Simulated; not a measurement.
## G0W0 on several functionals: MgSiN2 (Pna2_1)

How much of the starting functional survives in the G0W0 gap of MgSiN2 (Pna2_1)?

Main program and level: unnamed code; G0W0 on several functionals, plane waves, PAW.

## Step 1: The structure

It takes space group Pna2_1 (No. 33, orthorhombic). The conventional cell has a = 5.271 Å, b = 6.469 Å, c = 4.984 Å, α = 90.00°, β = 90.00°, γ = 90.00°. Nearest to Mg lie 4 N at 2.06 to 2.13 Å. Si has 4 N at 1.73 to 1.77 Å nearest. N has 2 Si at 1.73 to 1.74 Å and 2 Mg at 2.06 to 2.07 Å nearest. Nearest to N lie 2 Si at 1.76 to 1.77 Å and 2 Mg at 2.10 to 2.13 Å. Farther neighbours and most contacts between anions are not listed.

Coordinates:

```cif
data_structure
_symmetry_space_group_name_H-M 'Pna2_1'
_symmetry_Int_Tables_number 33
_cell_length_a 5.2708
_cell_length_b 6.4692
_cell_length_c 4.9840
_cell_angle_alpha 90.000
_cell_angle_beta 90.000
_cell_angle_gamma 90.000
_cell_volume 169.94
loop_
_atom_site_label
_atom_site_type_symbol
_atom_site_symmetry_multiplicity
_atom_site_Wyckoff_symbol
_atom_site_fract_x
_atom_site_fract_y
_atom_site_fract_z
_atom_site_occupancy
Mg1 Mg 4 a 0.08448 0.62255 0.98660 1
Si1 Si 4 a 0.06930 0.12490 0.00000 1
N1 N 4 a 0.04855 0.09562 0.34720 1
N2 N 4 a 0.10859 0.65527 0.41020 1
```

The cell and positions come from the Crystallography Open Database and are kept as given unless a step says otherwise.

## Step 2: G0W0 on LDA

G0W0 replaces the xc potential by the self-energy, built once from these orbitals. Only a window of levels is corrected, while the sums run over the empty bands that the input names. This step takes PAW set soft_1 files.

This step: G0W0 on LDA, plane waves, PAW; PAW set soft_1.

Input file input.yaml:

```yaml
crystal:
  lattice:
    - [5.27078, 0.0, 0.0]
    - [0.0, 6.46916, 0.0]
    - [0.0, 0.0, 4.98401]
  atoms:
    - { symbol: Mg, position: [0.08448, 0.62255, 0.9866] }
    - { symbol: Mg, position: [0.91552, 0.37745, 0.4866] }
    - { symbol: Mg, position: [0.41552, 0.12255, 0.4866] }
    - { symbol: Mg, position: [0.58448, 0.87745, 0.9866] }
    - { symbol: Si, position: [0.0693, 0.1249, 0.0] }
    - { symbol: Si, position: [0.9307, 0.8751, 0.5] }
    - { symbol: Si, position: [0.4307, 0.6249, 0.5] }
    - { symbol: Si, position: [0.5693, 0.3751, 0.0] }
    - { symbol: "N", position: [0.04855, 0.09562, 0.3472] }
    - { symbol: "N", position: [0.95145, 0.90438, 0.8472] }
    - { symbol: "N", position: [0.45145, 0.59562, 0.8472] }
    - { symbol: "N", position: [0.54855, 0.40438, 0.3472] }
    - { symbol: "N", position: [0.10859, 0.65527, 0.4102] }
    - { symbol: "N", position: [0.89141, 0.34473, 0.9102] }
    - { symbol: "N", position: [0.39141, 0.15527, 0.9102] }
    - { symbol: "N", position: [0.60859, 0.84473, 0.4102] }
kpoints:
  mp_grid: { grid: [4, 2, 4] }
hamiltonian:
  xc: lda
  pseudopotentials: { kind: paw, paw: { folder: soft_1 }, xc_functional: pbe }
scf:
  occupations: { method: fixed }
gw:
  n_empty_bands: 931
  ecut_chi: 180.0
  qp_bands: [v4, c4]
  qp_kpoints: band_edges
  screening: { model: contour_deformation }
```

On the command line:

```bash
$ dft run input.yaml --threads 3 --pin off --max-ram 92160MiB --backend cuda --events-out ev --progress --plain --runs-dir out --devices 1 --max-vram 13GiB
```

Numbers of over 12 decimals in the logs are rounded to 6 here.

The log of the run:

```text
GPUs: using 1 of 1 available (devices: 1).
Engine: dft, x86_64-unknown-linux-gnu
Pseudopotentials: kind: paw
Pseudopotential: Mg, paw, valence charge 10, recommended cutoff 420 eV (normal), soft_1/Mg.paw
Pseudopotential: Si, paw, valence charge 4, recommended cutoff 420 eV (normal), soft_1/Si.paw
Pseudopotential: N, paw, valence charge 5, recommended cutoff 420 eV (normal), soft_1/N.paw
Functional definition: SPW92
  exchange = slater_x
  correlation = pw_c
device memory: the entry about to start is reckoned to put 3.1 GiB on a device that reports 53.0 GiB free (of which the cap on the GPU budget leaves the run 13.0 GiB)
GPU FFT provider: cuFFT
GPU libraries: cuBLAS 13.8.2, cuFFT 12.4.0, cuSOLVER 12.3.4
Crystal: 16 atoms, lattice volume = 169.942 Å³
Basis set: ecut = 420 eV, 3341 PW (Γ)
Bands: 64, of which v1, the nominal top of the filled ones, is band 48 counted from 1 (47 counted from 0)
Symmetry: 4 space group operations
Space group: Pna21 (ITA 33), of the structure as read, at distance tolerance 5.5e-5 Å
k-points: 18 of 32 (time reversal used)
Non-local potential: Mg, projectors of the file, l = 0: 3, l = 1: 2, l = 2: 1
Non-local potential: Si, projectors of the file, l = 0: 2, l = 1: 2, l = 2: 1
Non-local potential: N, projectors of the file, l = 0: 2, l = 1: 2, l = 2: 1
PAW form: soft (Blöchl's): semilocal exchange-correlation on the pseudo side does not see the compensation charge
PAW frozen core: Mg, regenerated for the run's functional, and the local potential with it (the file was generated under x = pbe(κ = 0.804, μ = 0.219515), c = pbe(β = 0.066725))
PAW frozen core: Si, regenerated for the run's functional, and the local potential with it (the file was generated under x = pbe(κ = 0.804, μ = 0.219515), c = pbe(β = 0.066725))
PAW frozen core: N, regenerated for the run's functional, and the local potential with it (the file was generated under x = pbe(κ = 0.804, μ = 0.219515), c = pbe(β = 0.066725))
PAW one-centre angular grid: Mg, 110 points (default); XC on 64 Gauss nodes
PAW one-centre angular grid: Si, 110 points (default); XC on 64 Gauss nodes
PAW one-centre angular grid: N, 110 points (default); XC on 64 Gauss nodes
Initial density: superposition of atomic densities (chi_scale 0.1, normalization cell, long waves kept (reshape's long-wave potential 0.02 eV rms))
Initial wavefunctions: pseudopotential atomic-orbital guess
GPU buffer pool allocated for 58320 grid points (all kernels)
GPU transforms: local potential and band sums: pruned to the plane-wave sphere, on 36×45×36
Functional: x = slater, c = lda
SCF iter   1: F=—  HF=-13061.453530 eV  |F-HF|=—  |Δ(HF+E_count)|=         —  Δρ=1.16e-1  dr2=2.56e1  ethr=3.10e-3  ⟨swp⟩=5.0  Hψ=4239  notcnv=0  defer=239
preconditioner: auto → Resta (q_TF=auto, 2.481 Å⁻¹)  ε∞=3.6  [insulator: Δε(μ)=5.051 eV  Ē_g=14.147 eV  n_scr=38 (ndim 8)  ℏωp=22.8 eV  f_vac=0.000  ε∞_Penn≈3.6]
SCF iter   2: F=—  HF=-13054.028705 eV  |F-HF|=—  |Δ(HF+E_count)|=    7.42e0  Δρ=4.36e-2  dr2=2.16e0  ethr=3.10e-3  ⟨swp⟩=3.8  Hψ=2705  notcnv=0  defer=241
SCF iter   3: F=—  HF=-13053.511461 eV  |F-HF|=—  |Δ(HF+E_count)|=   5.17e-1  Δρ=2.02e-2  dr2=5.19e-1  ethr=2.25e-3  ⟨swp⟩=2.0  Hψ=1066  notcnv=0  defer=240
SCF iter   4: F=—  HF=-13053.386043 eV  |F-HF|=—  |Δ(HF+E_count)|=   1.25e-1  Δρ=2.01e-3  dr2=6.75e-3  ethr=5.40e-4  ⟨swp⟩=2.7  Hψ=1448  notcnv=0  defer=249
SCF iter   5: F=—  HF=-13053.386411 eV  |F-HF|=—  |Δ(HF+E_count)|=   3.67e-4  Δρ=8.57e-4  dr2=9.96e-4  ethr=7.03e-6  ⟨swp⟩=2.7  Hψ=1857  notcnv=0  defer=250
SCF iter   6: F=—  HF=-13053.386550 eV  |F-HF|=—  |Δ(HF+E_count)|=   1.40e-4  Δρ=5.34e-4  dr2=4.74e-4  ethr=1.04e-6  ⟨swp⟩=2.0  Hψ=1591  notcnv=0  defer=250
SCF iter   7: F=—  HF=-13053.386440 eV  |F-HF|=—  |Δ(HF+E_count)|=   1.10e-4  Δρ=6.60e-5  dr2=4.61e-6  ethr=4.94e-7  ⟨swp⟩=2.0  Hψ=1486  notcnv=0  defer=210
SCF iter   8: F=—  HF=-13053.386441 eV  |F-HF|=—  |Δ(HF+E_count)|=   8.77e-7  Δρ=1.36e-5  dr2=2.13e-7  ethr=4.80e-9  ⟨swp⟩=2.0  Hψ=1721  notcnv=0  defer=173
SCF iter   9: F=-13053.386441 eV  HF=-13053.386441 eV  |F-HF|=1.37e-9  |Δ(HF+E_count)|=   6.61e-9  Δρ=2.52e-6  dr2=1.09e-8  ethr=1.04e-10  ⟨swp⟩=14.4  Hψ=5289  notcnv=0
SCF 1 converged in 9 iterations: F = -13053.386441 eV  dr2 = 1.09e-8
  greatest PAW one-centre occupation: 1.000 electrons in one spin orbital (limit 2), on the Mg atom at site 1 (counted from 0), in its partial waves of l = 1
device memory: the entry about to start is reckoned to put 3.9 GiB (of the 4.0 GiB reckoned in all, the device holds 0.1 GiB already) on a device that reports 50.2 GiB free (of which the cap on the GPU budget leaves the run 12.9 GiB)
NSCF: frozen V_eff on 18 k-points
the band table was solved once the SCF had ended and its energy, with any forces and stress, was formed, with the checks that follow a solve (4616 applications of the Hamiltonian). They found nothing against the state; the energy, forces and stress were not computed again (output.eigenvalues in the input reference)
device memory: the entry about to start is reckoned to put 11.9 GiB on a device that reports 49.9 GiB free (of which the cap on the GPU budget leaves the run 13.0 GiB)
NSCF: frozen V_eff on 18 k-points
G₀W₀ screening: q 1/18
[... further progress lines ...]
SCF converged after 9 iterations
Free energy (F): -13053.386441 eV
Harris-Foulkes:  -13053.386441 eV  (|F-HF|=1.37e-9)
Internal energy: -13053.386441 eV  (E = F + TS)
E sigma→0 (E₀):  -13053.386441 eV
Fermi energy:    7.632073 eV
--- Per-component energies (eV) ---
  E_band       = -1169.467440
  E_kinetic    = 1518.040811
  E_local      = -8067.975583  (includes V_loc(G=0)·N_el)
  E_nonlocal   = 1158.379219
  E_hartree    = 2760.872811
  E_xc         = -815.124495
  E_vxc        = -948.734697  (∫ρ·V_xc dr)
  E_paw        = -4009.399677  (= ΣΔE_a)
  E_vpaw       = -350.930767  (= ΣTr[D̂ρ^β])
  E_aug_tail   = 0.006647  (compensation charges beyond the density's cutoff)
  E_ewald      = -5599.765767
  E_core_change = 1.579593  (= ΣΔE_core)
  E_smearing   = -0.000000  (= −TS)
  E_closure    = 0.000000  (closes the sum)
  Σ components = -13053.386441   (vs F -13053.386441, Δ=0.00e0)
--- Band table (eV; the first three rows and the last of 18) ---
  k-point 0: bands = [... 44 lower, 6.9966, 7.0464, 7.1405, 7.1929, 11.7602, 12.9347, 13.0918, 13.4924, ... 12 higher]
  k-point 1: bands = [... 44 lower, 6.8006, 6.8788, 6.9572, 7.3726, 12.4943, 12.5185, 13.0579, 13.9928, ... 12 higher]
  k-point 2: bands = [... 44 lower, 6.9519, 6.9519, 7.1929, 7.1929, 12.8536, 12.8536, 13.4776, 13.4776, ... 12 higher]
  k-point 17: bands = [... 44 lower, 7.1985, 7.1985, 7.2453, 7.2453, 12.9404, 12.9404, 13.7559, 13.7559, ... 12 higher]
--- G₀W₀: contour deformation, 6 samples at zero and on the imaginary axis and 1 off it, 32 q-points, 931 empty bands' worth ---
  eigenvalues of the whole cell's RPA ε∞ on this k-mesh (on a slab, of 1 + 4πα/V) = 4.1936, 4.2029, 4.2511; static W/v taken at q = 0 is 0.237338
  bands read: the sum over 979 bands ends inside a degenerate multiplet in 12 slots, whose members it reads at an even weight; the widest, k=14: bands 977 to 980 (counted from 1) at 3/4 each
  gw.qp_kpoints: band_edges: 18 of 18 stored k-points solved, in 1 pass; an edge of the gap read off the rows below is read off those points alone
    ik  band        ε_KS         Σx   Σc(E_QP)       V_xc       Z   E_QP_lin       E_QP  E_QP is
     0    45      6.9966   -21.6281     2.9121   -17.8346  0.7795     6.1079     6.1153  root
     0    46      7.0464   -21.4726     3.0648   -17.4890  0.7757     6.1189     6.1277  root
     0    47      7.1405   -21.7227     2.9252   -17.9232  0.7796     6.2588     6.2661  root
     0    48      7.1929   -21.1496     2.9895   -17.2507  0.7766     6.2749     6.2835  root
     0    49     11.7602    -9.4990    -4.0909   -14.3718  0.8151    12.5464    12.5421  root
     0    50     12.9347    -6.6300    -4.2660   -11.7584  0.8216    13.8029    13.7971  root
     0    51     13.0918    -6.0008    -4.3905   -11.2668  0.8248    13.9735    13.9673  root
     0    52     13.4924    -5.8372    -4.4377   -11.1530  0.8243    14.3770    14.3706  root
     1    45      6.8006   -21.2508     3.0658   -17.2535  0.7761     5.8601     5.8692  root
     1    46      6.8788   -21.2511     3.0644   -17.2575  0.7751     5.9403     5.9495  root
     1    47      6.9572   -21.5079     2.9519   -17.6613  0.7789     6.0547     6.0626  root
     1    48      7.3726   -21.1110     2.9468   -17.2717  0.7766     6.4721     6.4802  root
     1    49     12.4943    -6.4408    -4.2444   -11.5274  0.8270    13.3419    13.3366  root
     1    50     12.5185    -9.4323    -4.1775   -14.4471  0.8117    13.3610    13.3558  root
     1    51     13.0579    -6.5331    -4.3072   -11.7214  0.8222    13.9453    13.9391  root
     1    52     13.9928    -6.5209    -4.5277   -11.9691  0.8161    14.9209    14.9133  root
     2    45      6.9519   -21.4118     2.9981   -17.5035  0.7771     6.0332     6.0416  root
     2    46      6.9519   -21.4118     2.9981   -17.5035  0.7771     6.0332     6.0416  root
     2    47      7.1929   -20.7615     2.9190   -16.9416  0.7770     6.2836     6.2920  root
     2    48      7.1929   -20.7615     2.9190   -16.9416  0.7770     6.2836     6.2920  root
     2    49     12.8536    -6.8657    -4.2487   -11.9804  0.8220    13.7255    13.7196  root
     2    50     12.8536    -6.8657    -4.2487   -11.9804  0.8220    13.7255    13.7196  root
     2    51     13.4776    -8.2222    -4.4832   -13.6356  0.8146    14.4151    14.4078  root
     2    52     13.4776    -8.2222    -4.4832   -13.6356  0.8146    14.4151    14.4078  root
[...]
17    45      7.1985   -21.3188     2.9869   -17.4277  0.7773     6.2860     6.2943  root
    17    46      7.1985   -21.3188     2.9869   -17.4277  0.7773     6.2860     6.2943  root
    17    47      7.2453   -20.9891     2.9433   -17.1479  0.7768     6.3392     6.3474  root
    17    48      7.2453   -20.9891     2.9433   -17.1479  0.7768     6.3392     6.3474  root
    17    49     12.9404    -6.6976    -4.3243   -11.9019  0.8237    13.8265    13.8204  root
    17    50     12.9404    -6.6976    -4.3243   -11.9019  0.8237    13.8265    13.8204  root
    17    51     13.7559    -7.0447    -4.4187   -12.3605  0.8159    14.6600    14.6530  root
    17    52     13.7559    -7.0447    -4.4187   -12.3605  0.8159    14.6600    14.6530  root
```

Wall time 78 s (1 × NVIDIA H100 80GB HBM3 (shared by 6 runs) with 3 threads of AMD EPYC 7R13 (Zen 3), shared host); peak memory 4.2 GiB; 2 min of CPU time.

Numbers from this step:

* bands summed: 979
* RPA ε∞ on this mesh (eigenvalues): 4.194, 4.203, 4.251
* plane waves in the screening matrix: 931
* q-points in the mesh: 32
* G0W0 gap on the mesh: 5.775 eV
* k of the valence top: 0, -0.5, -0.5
* k of the conduction bottom: 0, 0, 0
* starting gap on the mesh: 4.128 eV
* Z at the valence top: 0.7770
* Z at the conduction bottom: 0.8151
* least direct G0W0 gap on the computed points: 6.259 eV

The gap on the mesh goes from 4.13 eV to 5.77 eV, a correction of +1.65 eV. Between the two edge states, bare exchange in place of the xc potential would open the gap by 8.64 eV, and correlation takes back 7.00 eV.

[end of part 1 of 2]

[Paths, hosts, dates, memory and timing lines, banners, echoed tables and standing remarks are left out of the program output.]

[Logs are printed without paths, hosts, clocks, repeated set-up lines and the standing remarks that a program may print on its own settings, such as how far it seeks lower states.]

[Runs of the session that timed out or met a known fault of the program may be left out.]

[Cells called generated may have been cut or substituted from an entry of the Crystallography Open Database or the Materials Project.]

[Hosts, paths, dates, database ids (printed as entryN), source tags and the programs' standing remarks are cut or masked in the printed files.]
